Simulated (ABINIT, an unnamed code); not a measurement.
# Quasiparticle gap of K2Te (Fm-3m) in ABINIT, part 2 of 3

Wanted: ground state, empty states, screening and self-energy for K2Te (Fm-3m).

ABINIT 10.8.3; LDA and many-body steps on it, plane waves. Known limits of the many-body steps: not at the basis limit; no spin-orbit coupling; coarse k mesh.

So far. Step 2 (Ground state): The gap is indirect, with the least direct gap 0.06 eV higher.

The database entry behind the starting cell differs from later determinations by our own check (0.1 to 0.3 % short, probably kX units), so it need not match the best structure at ambient conditions.

## 3. Bands along the symmetry lines

Level of this step: DFT, LDA, plane waves, norm-conserving pseudopotentials (ABINIT).

The cheap functional maps the bands first; the places of the edges decide which points the dearer methods must see.

The input, run.abi:

```
acell 3*1.0 Angstrom
rprim 
  -0.000000000000 4.076000000000 4.076000000000
  4.076000000000 -0.000000000000 4.076000000000
  4.076000000000 4.076000000000 -0.000000000000
ntypat 2
znucl 19 52
natom 3
typat 1 1 2
xred 
  0.250000000000 0.250000000000 0.250000000000
  0.750000000000 0.750000000000 0.750000000000
  0.000000000000 0.000000000000 0.000000000000
pp_dirpath "pseudos"
pseudos "K.upf, Te.upf"
ecut 39
iscf -2
irdden 1
kptopt 0
nkpt 50
kpt 
  0.00000000 0.00000000 0.00000000
  0.06250000 0.00000000 0.06250000
  0.12500000 0.00000000 0.12500000
  0.18750000 0.00000000 0.18750000
  0.25000000 0.00000000 0.25000000
  0.31250000 0.00000000 0.31250000
  0.37500000 0.00000000 0.37500000
  0.43750000 0.00000000 0.43750000
  0.50000000 0.00000000 0.50000000
  0.51562500 0.03125000 0.51562500
  0.53125000 0.06250000 0.53125000
  0.54687500 0.09375000 0.54687500
  0.56250000 0.12500000 0.56250000
  0.57812500 0.15625000 0.57812500
  0.59375000 0.18750000 0.59375000
  0.60937500 0.21875000 0.60937500
  0.62500000 0.25000000 0.62500000
  0.37500000 0.37500000 0.75000000
  0.32812500 0.32812500 0.65625000
  0.28125000 0.28125000 0.56250000
  0.23437500 0.23437500 0.46875000
  0.18750000 0.18750000 0.37500000
  0.14062500 0.14062500 0.28125000
  0.09375000 0.09375000 0.18750000
  0.04687500 0.04687500 0.09375000
  0.00000000 0.00000000 0.00000000
  0.06250000 0.06250000 0.06250000
  0.12500000 0.12500000 0.12500000
  0.18750000 0.18750000 0.18750000
  0.25000000 0.25000000 0.25000000
  0.31250000 0.31250000 0.31250000
  0.37500000 0.37500000 0.37500000
  0.43750000 0.43750000 0.43750000
  0.50000000 0.50000000 0.50000000
  0.50000000 0.46875000 0.53125000
  0.50000000 0.43750000 0.56250000
  0.50000000 0.40625000 0.59375000
  0.50000000 0.37500000 0.62500000
  0.50000000 0.34375000 0.65625000
  0.50000000 0.31250000 0.68750000
  0.50000000 0.28125000 0.71875000
  0.50000000 0.25000000 0.75000000
  0.50000000 0.21875000 0.71875000
  0.50000000 0.18750000 0.68750000
  0.50000000 0.15625000 0.65625000
  0.50000000 0.12500000 0.62500000
  0.50000000 0.09375000 0.59375000
  0.50000000 0.06250000 0.56250000
  0.50000000 0.03125000 0.53125000
  0.50000000 0.00000000 0.50000000
istwfk *1
nband 28
nbdbuf 2
tolwfr 1e-08
nstep 40
prtwf 0
prtvol 0
indata_prefix "in"
outdata_prefix "out"
tmpdata_prefix "tmp"
```

Run with:

```bash
OMP_NUM_THREADS=1 mpirun -n 4 abinit run.abi > log
```

Numbers of over 12 decimals in the logs are rounded to 6 here.

Output:

```text
.Version 10.8.3 of ABINIT. v10.8.2 released Aug 2026.

 Symmetries : space group Fm -3 m (#225); Bravais cF (face-center cubic)
[... echo of the input left out ...]
== DATASET  1 ==================================================================
-   mpi_nproc: 4, omp_nthreads: 1 (-1 if OMP is not activated)

--- !DatasetInfo
iteration_state: {dtset: 1, }
dimensions: {natom: 3, nkpt: 50, mband: 28, nsppol: 1, nspinor: 1, nspden: 1, mpw: 10777, }
cutoff_energies: {ecut:  39.0, pawecutdg:  -1.0, }
electrons: {nelect:   4.20000000E+01, charge:   0.00000000E+00, occopt:   1.00000000E+00, tsmear:   1.00000000E-02, }

 Real(R)+Recip(G) space primitive vectors, cartesian coordinates (Bohr,Bohr^-1):
 R(1)=  0.0000000  7.7025237  7.7025237  G(1)= -0.0649138  0.0649138  0.0649138
 R(2)=  7.7025237  0.0000000  7.7025237  G(2)=  0.0649138 -0.0649138  0.0649138
 R(3)=  7.7025237  7.7025237  0.0000000  G(3)=  0.0649138  0.0649138 -0.0649138
 Unit cell volume ucvol=  9.1396407E+02 bohr^3
 Angles (23,13,12)=  6.00000000E+01  6.00000000E+01  6.00000000E+01 degrees

 getcut: wavevector=  0.0000  0.0000  0.0000  ngfft=  64  64  64
         ecut(hartree)=     39.000   => boxcut(ratio)=   2.08994

--- Pseudopotential description ------------------------------------------------
- K Generated using ONCVPSP code by D. R. Hamann
- 19.00000   9.00000  180309                  znucl, zion, pspdat
12 -1012 2 -1 2170                            pspcod,pspxc,lmax,lloc,mmax
     nproj     2     2     2
  pspatm : epsatm=    8.21740868
         --- l  ekb(1:nproj) -->
             0   10.940065    0.829722
             1    4.437415    0.568178
             2   -3.386874   -1.066382
 pspatm: atomic psp has been read  and splines computed

- Te Generated using ONCVPSP code by D. R. Hamann
- 52.00000  24.00000  180309                  znucl, zion, pspdat
12 -1012 2 -1 1278                            pspcod,pspxc,lmax,lloc,mmax
     nproj     2     2     2
  pspatm : epsatm=   29.40961451
         --- l  ekb(1:nproj) -->
[...]
pspatm: atomic psp has been read  and splines computed

--------------------------------------------------------------------------------

================================================================================
 prteigrs : about to open file out_EIG
 Non-SCF case, kpt    1 (  0.00000  0.00000  0.00000), residuals and eigenvalues=
  4.63E-09  1.80E-09  4.32E-09  6.14E-09  2.02E-09  4.84E-09  6.83E-09  7.39E-09
  9.77E-09  4.84E-09  9.86E-09  4.91E-09  7.37E-09  7.82E-09  3.34E-09  4.49E-09
  7.19E-09  4.04E-09  5.87E-09  6.58E-09  8.81E-09  5.23E-09  6.89E-09  7.67E-09
  6.29E-09  5.23E-09  9.53E-08  6.17E-09
 -5.7010E+00 -3.8703E+00 -3.8703E+00 -3.8703E+00 -1.2048E+00 -1.2048E+00
 -1.2048E+00 -1.2047E+00 -1.2047E+00 -1.0237E+00 -1.0227E+00 -4.2631E-01
 -4.2631E-01 -4.2631E-01 -4.2214E-01 -4.2214E-01 -4.2214E-01 -2.6773E-01
[...]
5.23E-09  6.41E-09  2.18E-08  3.74E-06
[...]
Non-SCF case, kpt    3 (  0.12500  0.00000  0.12500), residuals and eigenvalues=
[...]
Non-SCF case, kpt   49 (  0.50000  0.03125  0.53125), residuals and eigenvalues=
[...]
Non-SCF case, kpt   50 (  0.50000  0.00000  0.50000), residuals and eigenvalues=
[...]
-4.2735E-01 -4.2735E-01 -4.2149E-01 -4.2149E-01 -4.2098E-01 -2.6138E-01
  1.9535E-02  4.8886E-02  4.8886E-02  1.5941E-01  2.0169E-01  2.6478E-01
[...]
--- !ResultsGS
iteration_state: {dtset: 1, }
comment   : Summary of ground state results
lattice_vectors:
- [ -0.0000000,   7.7025237,   7.7025237, ]
- [  7.7025237,  -0.0000000,   7.7025237, ]
- [  7.7025237,   7.7025237,  -0.0000000, ]
lattice_lengths: [  10.89301,   10.89301,   10.89301, ]
lattice_angles: [ 60.000,  60.000,  60.000, ] # degrees, (23, 13, 12)
lattice_volume:   9.1396407E+02
convergence: {deltae:  0.000E+00, res2:  0.000E+00, residm:  9.982E-09, diffor:  0.000E+00, }
etotal    :  -3.40908640E+02
entropy   :   0.00000000E+00
fermie    :   4.97128883E-02
cartesian_stress_tensor: null
pressure_GPa: null
xred      :
- [  2.5000E-01,   2.5000E-01,   2.5000E-01,  K]
- [  7.5000E-01,   7.5000E-01,   7.5000E-01,  K]
- [  0.0000E+00,   0.0000E+00,   0.0000E+00, Te]
cartesian_forces: null
force_length_stats: {min: null, max: null, mean: null, }

 Integrated electronic density in atomic spheres:
 ------------------------------------------------
 Atom  Sphere_radius  Integrated_density
[...]
================================================================================

 ----iterations are completed or convergence reached----

 Mean square residual over all n,k,spin=   56.271E-10; max=  99.824E-10
 reduced coordinates (array xred) for    3 atoms
[...]
0.750000000000      0.750000000000      0.750000000000
       0.000000000000      0.000000000000      0.000000000000

 cartesian coordinates (angstrom) at end:
[...]
length scales=  1.889726125908  1.889726125908  1.889726125908 bohr
              =  1.000000000000  1.000000000000  1.000000000000 angstroms
 prteigrs : about to open file out_EIG
 Eigenvalues (hartree) for nkpt=  50  k points:
 kpt#   1, nband= 28, wtk=  1.00000, kpt=  0.0000  0.0000  0.0000 (reduced coord)
[...]
kpt#   2, nband= 28, wtk=  1.00000, kpt=  0.0625  0.0000  0.0625 (reduced coord)
[...]
kpt#   3, nband= 28, wtk=  1.00000, kpt=  0.1250  0.0000  0.1250 (reduced coord)
[...]
kpt#  49, nband= 28, wtk=  1.00000, kpt=  0.5000  0.0313  0.5313 (reduced coord)
[...]
0.27672    0.28556    0.28771    0.30314
 kpt#  50, nband= 28, wtk=  1.00000, kpt=  0.5000  0.0000  0.5000 (reduced coord)
[...]
-1.20451   -1.02333   -1.02298   -0.42935   -0.42735   -0.42735   -0.42149   -0.42149
  -0.42098   -0.26138    0.01953    0.04889    0.04889    0.15941    0.20169    0.26478
   0.27828    0.28765    0.28765    0.30267

== END DATASET(S) ==============================================================
================================================================================

 -outvars: echo values of variables after computation  --------
            nband          28
             nkpt          50
          spgroup         225
 [... the other variables as echoed above ...]

 Calculation completed.
```

This step gave:

| Quantity | Value |
| --- | --- |
| gap | 1.962 eV |
| k of the valence top | 0.2812, 0.2812, 0.5625 |
| k of the conduction bottom | 0, 0, 0 |
| least direct gap | 2.020 eV |

The gap is 1.962 eV, as in the run before at this level.

Electronic bands along the path, in eV, zero at the top of the highest filled band:

```
    point  band 18  band 19  band 20  band 21  band 22  band 23  band 24  band 25
        Γ    -8.64    -0.06    -0.06    -0.06     1.96     4.85     4.85     6.39
  halfway    -8.55    -0.57    -0.04    -0.04     3.21     4.35     5.02     5.25
        X    -8.47    -0.82    -0.02    -0.02     2.98     4.14     5.85     6.22
  halfway    -8.47    -0.77    -0.10    -0.02     3.06     4.24     5.85     5.96
        U    -8.47    -0.63    -0.29    -0.01     3.28     4.44     5.59     5.69
jump to K    -8.47    -0.63    -0.29    -0.01     3.28     4.44     5.59     5.69
  halfway    -8.55    -0.54    -0.12    -0.01     3.36     4.61     4.77     5.44
        Γ    -8.64    -0.06    -0.06    -0.06     1.96     4.85     4.85     6.39
  halfway    -8.57    -0.50    -0.03    -0.03     2.98     4.83     4.83     5.53
        L    -8.50    -0.75     0.00     0.00     3.79     4.49     4.87     4.87
  halfway    -8.49    -0.62    -0.25    -0.01     3.69     4.37     5.12     5.19
        W    -8.47    -0.46    -0.46    -0.05     3.29     4.90     4.90     5.48
  halfway    -8.47    -0.72    -0.16    -0.04     3.12     4.35     5.59     5.91
        X    -8.47    -0.82    -0.02    -0.02     2.98     4.14     5.85     6.22
```

The electronic bands as a text plot (rows in eV, shown from -8.0 to 5.9 only):

```
    5.6 |    +  +++++++++++++++++++         +          ++++++++++
    5.0 |+++++++  +         +++++++++++++++++++++++++++++++++
    4.4 |  ++++++++++++++++++++++               ++++ +++    +++++
    3.8 |                   ++++                +++++++
    3.3 |     ++++++++++++++    +           ++++       ++++++++++
    2.7 |  +++                   ++++      +
    2.1 |++                          ++++++
    1.5 |
    0.9 |
    0.4 |
   -0.2 |********************************************************
   -0.8 |     ************* *****           *************  ******
   -1.4 |
   -1.9 |
   -2.5 |
   -3.1 |
   -3.7 |
   -4.2 |
   -4.8 |
   -5.4 |
   -6.0 |
   -6.6 |
   -7.1 |
   -7.7 |
         Γ           X  U|K            Γ         L        W     X
```

## 4. Empty states on the mesh, 2×2×2 mesh, 265 bands

The sums over transitions need many empty states on a uniform mesh; this step solves for them.

The input, run.abi:

```
acell 3*1.0 Angstrom
rprim 
  -0.000000000000 4.076000000000 4.076000000000
  4.076000000000 -0.000000000000 4.076000000000
  4.076000000000 4.076000000000 -0.000000000000
ntypat 2
znucl 19 52
natom 3
typat 1 1 2
xred 
  0.250000000000 0.250000000000 0.250000000000
  0.750000000000 0.750000000000 0.750000000000
  0.000000000000 0.000000000000 0.000000000000
pp_dirpath "pseudos"
pseudos "K.upf, Te.upf"
ecut 39
ngkpt 2 2 2
nshiftk 1
shiftk 0 0 0
kptopt 1
chksymbreak 0
iscf -2
irdden 1
istwfk *1
nband 265
nbdbuf 24
tolwfr 1e-09
nstep 60
prtvol 0
indata_prefix "in"
outdata_prefix "out"
tmpdata_prefix "tmp"
```

Run with:

```bash
OMP_NUM_THREADS=1 mpirun -n 3 abinit run.abi > log
```

Output:

```text
.Version 10.8.3 of ABINIT. v10.8.2 released Aug 2026.

 Symmetries : space group Fm -3 m (#225); Bravais cF (face-center cubic)
[... echo of the input left out ...]
== DATASET  1 ==================================================================
-   mpi_nproc: 3, omp_nthreads: 1 (-1 if OMP is not activated)

--- !DatasetInfo
iteration_state: {dtset: 1, }
dimensions: {natom: 3, nkpt: 3, mband: 265, nsppol: 1, nspinor: 1, nspden: 1, mpw: 10777, }
cutoff_energies: {ecut:  39.0, pawecutdg:  -1.0, }
electrons: {nelect:   4.20000000E+01, charge:   0.00000000E+00, occopt:   1.00000000E+00, tsmear:   1.00000000E-02, }

 Real(R)+Recip(G) space primitive vectors, cartesian coordinates (Bohr,Bohr^-1):
 R(1)=  0.0000000  7.7025237  7.7025237  G(1)= -0.0649138  0.0649138  0.0649138
 R(2)=  7.7025237  0.0000000  7.7025237  G(2)=  0.0649138 -0.0649138  0.0649138
 R(3)=  7.7025237  7.7025237  0.0000000  G(3)=  0.0649138  0.0649138 -0.0649138
 Unit cell volume ucvol=  9.1396407E+02 bohr^3
 Angles (23,13,12)=  6.00000000E+01  6.00000000E+01  6.00000000E+01 degrees

 getcut: wavevector=  0.0000  0.0000  0.0000  ngfft=  64  64  64
         ecut(hartree)=     39.000   => boxcut(ratio)=   2.08994

--- Pseudopotential description ------------------------------------------------
- K Generated using ONCVPSP code by D. R. Hamann
- 19.00000   9.00000  180309                  znucl, zion, pspdat
12 -1012 2 -1 2170                            pspcod,pspxc,lmax,lloc,mmax
     nproj     2     2     2
  pspatm : epsatm=    8.21740868
         --- l  ekb(1:nproj) -->
             0   10.940065    0.829722
             1    4.437415    0.568178
             2   -3.386874   -1.066382
 pspatm: atomic psp has been read  and splines computed

- Te Generated using ONCVPSP code by D. R. Hamann
- 52.00000  24.00000  180309                  znucl, zion, pspdat
12 -1012 2 -1 1278                            pspcod,pspxc,lmax,lloc,mmax
     nproj     2     2     2
  pspatm : epsatm=   29.40961451
         --- l  ekb(1:nproj) -->
[...]
pspatm: atomic psp has been read  and splines computed

--------------------------------------------------------------------------------

================================================================================
 prteigrs : about to open file out_EIG
 Non-SCF case, kpt    1 (  0.00000  0.00000  0.00000), residuals and eigenvalues=
  2.29E-10  3.50E-10  4.10E-10  2.57E-10  3.53E-10  5.08E-10  6.88E-10  4.45E-10
  5.32E-10  1.13E-10  1.25E-10  9.41E-11  1.08E-10  1.55E-10  9.08E-11  1.05E-10
  1.05E-10  4.61E-11  4.40E-11  5.43E-10  7.84E-10  9.50E-10  3.26E-11  6.43E-10
[...]
5.67E-06
 -5.7010E+00 -3.8703E+00 -3.8703E+00 -3.8703E+00 -1.2048E+00 -1.2048E+00
 -1.2048E+00 -1.2047E+00 -1.2047E+00 -1.0237E+00 -1.0227E+00 -4.2631E-01
 -4.2631E-01 -4.2631E-01 -4.2214E-01 -4.2214E-01 -4.2214E-01 -2.6773E-01
[...]
2.8959E+00  2.8961E+00  2.8972E+00  2.8974E+00  2.9094E+00  2.9096E+00
  2.9104E+00  2.9129E+00  2.9131E+00  2.9140E+00  2.9154E+00  2.9161E+00
  2.9180E+00
 prteigrs : prtvol=0 or 1, do not print more k-points.

--- !ResultsGS
iteration_state: {dtset: 1, }
comment   : Summary of ground state results
lattice_vectors:
- [ -0.0000000,   7.7025237,   7.7025237, ]
- [  7.7025237,  -0.0000000,   7.7025237, ]
- [  7.7025237,   7.7025237,  -0.0000000, ]
lattice_lengths: [  10.89301,   10.89301,   10.89301, ]
lattice_angles: [ 60.000,  60.000,  60.000, ] # degrees, (23, 13, 12)
lattice_volume:   9.1396407E+02
convergence: {deltae:  0.000E+00, res2:  0.000E+00, residm:  9.998E-10, diffor:  0.000E+00, }
etotal    :  -3.40908640E+02
entropy   :   0.00000000E+00
fermie    :   4.97128883E-02
cartesian_stress_tensor: null
pressure_GPa: null
xred      :
- [  2.5000E-01,   2.5000E-01,   2.5000E-01,  K]
- [  7.5000E-01,   7.5000E-01,   7.5000E-01,  K]
- [  0.0000E+00,   0.0000E+00,   0.0000E+00, Te]
cartesian_forces: null
force_length_stats: {min: null, max: null, mean: null, }

 Integrated electronic density in atomic spheres:
 ------------------------------------------------
 Atom  Sphere_radius  Integrated_density
[...]
================================================================================

 ----iterations are completed or convergence reached----

 Mean square residual over all n,k,spin=   32.786E-11; max=  99.982E-11
 reduced coordinates (array xred) for    3 atoms
[...]
0.750000000000      0.750000000000      0.750000000000
       0.000000000000      0.000000000000      0.000000000000

 cartesian coordinates (angstrom) at end:
    1      2.038000     2.038000     2.038000
    2      6.114000     6.114000     6.114000
    3      0.000000     0.000000     0.000000
 length scales=  1.889726125908  1.889726125908  1.889726125908 bohr
              =  1.000000000000  1.000000000000  1.000000000000 angstroms
 prteigrs : about to open file out_EIG
 Eigenvalues (hartree) for nkpt=   3  k points:
 kpt#   1, nband=265, wtk=  0.12500, kpt=  0.0000  0.0000  0.0000 (reduced coord)
[...]
2.86496    2.86496    2.87837    2.89587    2.89591    2.89608    2.89720    2.89743
   2.90940    2.90964    2.91044    2.91287    2.91312    2.91399    2.91543    2.91608
   2.91797
 prteigrs : prtvol=0 or 1, do not print more k-points.

== END DATASET(S) ==============================================================
================================================================================

 -outvars: echo values of variables after computation  --------
            nband         265
             nkpt           3
          spgroup         225
 [... the other variables as echoed above ...]

 Calculation completed.
```

Numbers from this step:

* gap: 1.962 eV
* k of the valence top: 0.5, 0, 0
* k of the conduction bottom: 0, 0, 0
* least direct gap: 2.020 eV
* k points computed: 3
* lowest point of the top converged band, above the valence top: 74.2087 eV

On this mesh the gap is 1.962 eV.

## 5. Screening, 2×2×2 mesh, 241 bands, screening to 176.9 eV

The RPA dielectric matrix is built and inverted for each q.

This step: RPA screening on LDA, plane waves, norm-conserving pseudopotentials.

run.abi, as its differences from that of step 4:

```diff
@@ -21,10 +21,11 @@
 chksymbreak 0
-iscf -2
-irdden 1
 istwfk *1
-nband 265
-nbdbuf 24
-tolwfr 1e-09
-nstep 60
-prtvol 0
+occopt 1
+irdwfk 1
+optdriver 3
+nband 241
+ecuteps 6.5
+inclvkb 2
+awtr 1
+symchi 1
 indata_prefix "in"
```

Run with:

```bash
OMP_NUM_THREADS=1 mpirun -n 4 abinit run.abi > log
```

Output:

```text
.Version 10.8.3 of ABINIT. v10.8.2 released Aug 2026.

 Symmetries : space group Fm -3 m (#225); Bravais cF (face-center cubic)
[... echo of the input left out ...]
== DATASET  1 ==================================================================
-   mpi_nproc: 4, omp_nthreads: 1 (-1 if OMP is not activated)

--- !DatasetInfo
iteration_state: {dtset: 1, }
dimensions: {natom: 3, nkpt: 3, mband: 241, nsppol: 1, nspinor: 1, nspden: 1, mpw: 10777, }
cutoff_energies: {ecut:  39.0, pawecutdg:  -1.0, }
electrons: {nelect:   4.20000000E+01, charge:   0.00000000E+00, occopt:   1.00000000E+00, tsmear:   1.00000000E-02, }

 SCREENING: Calculation of the susceptibility and dielectric matrices

 Based on a program developped by R.W. Godby, V. Olevano, G. Onida, and L. Reining.
 Incorporated in ABINIT by V. Olevano, G.-M. Rignanese, and M. Torrent.
.Using double precision arithmetic ; gwpc =  8

[... cell and pseudopotentials left out ...]
--------------------------------------------------------------------------------

 ==== K-mesh for the wavefunctions ====
 Number of points in the irreducible wedge :     3
[... list of points left out ...]
 Together with 48 symmetry operations and time-reversal symmetry
 yields     8 points in the full Brillouin Zone.

 ==== Q-mesh for the screening function ====
 Number of points in the irreducible wedge :     3
[... list of points left out ...]
 Together with 48 symmetry operations and time-reversal symmetry
 yields     8 points in the full Brillouin Zone.

 setmesh: FFT mesh size selected  =    45x   45x   45
          total number of points  =        91125

 vcoul_init : cutoff-mode = AUXILIARY_FUNCTION
 q-points for optical limit:   1
     1)      0.000010    0.000020    0.000030

- screening: taking advantage of time-reversal symmetry
- Maximum band index for partially occupied states nbvw = 21
- Remaining bands to be divided among processors   nbcw = 220
- Number of bands treated by each node ~55

 Number of electrons calculated from density =   42.0000; Expected =   42.0000
 average of density, n =  0.045954
 r_s =    1.7319
 omega_plasma =   20.6783 [eV]

 calculating chi0 at frequencies [eV] :
  1    0.000000E+00    0.000000E+00
  2    0.000000E+00    2.067834E+01

--------------------------------------------------------------------------------
  q-point number  1        q = ( 0.000000, 0.000000, 0.000000) [r.l.u.]
--------------------------------------------------------------------------------
[... chi0 elements left out ...]
 For q-point:  0.000010 0.000020 0.000030
  dielectric constant =   4.8075
  dielectric constant without local fields =   6.0015

  Average fulfillment of the sum rule on Im[epsilon] for q-point    1 :     63.95  [%]
[... wings left out ...]
  q-point number  2        q = ( 0.500000, 0.000000, 0.000000) [r.l.u.]
--------------------------------------------------------------------------------
[... chi0 elements left out ...]
  Average fulfillment of the sum rule on Im[epsilon] for q-point    2 :     67.78  [%]

 [... 1 further q-points ...]
```

Numbers from this step:

| Item | Value |
| --- | --- |
| ε∞ with local fields, on this mesh, along the program's q direction | 4.808 |
| the same without local fields | 6.002 |
| plasma frequency | 20.68 eV |
| plane waves in the screening matrix | 725 |

Local fields lower ε∞ by 20 %. On a Γ-centred mesh this coarse the value itself is usually too large, while a short band sum pulls it down.

[end of part 2 of 3]

[Paths, hosts, dates, memory and timing lines, banners, echoed tables and standing remarks are left out of the program output.]

[Logs are printed without paths, hosts, clocks, repeated set-up lines and the standing remarks that a program may print on its own settings, such as how far it seeks lower states.]

[Runs of the session that timed out or met a known fault of the program may be left out.]

[Hosts, paths, dates, database ids (printed as entryN), source tags and the programs' standing remarks are cut or masked in the printed files.]

[G0W0 gaps are taken among the corrected bands and points alone; a level outside them can change the order at an edge.]

[Where the unnamed code stands beside ABINIT at settings called matched, ABINIT's density can come from a denser mesh and the files from another edition; pairs whose starting gaps differed by over 0.03 eV were left out, so agreement reads better than it is.]
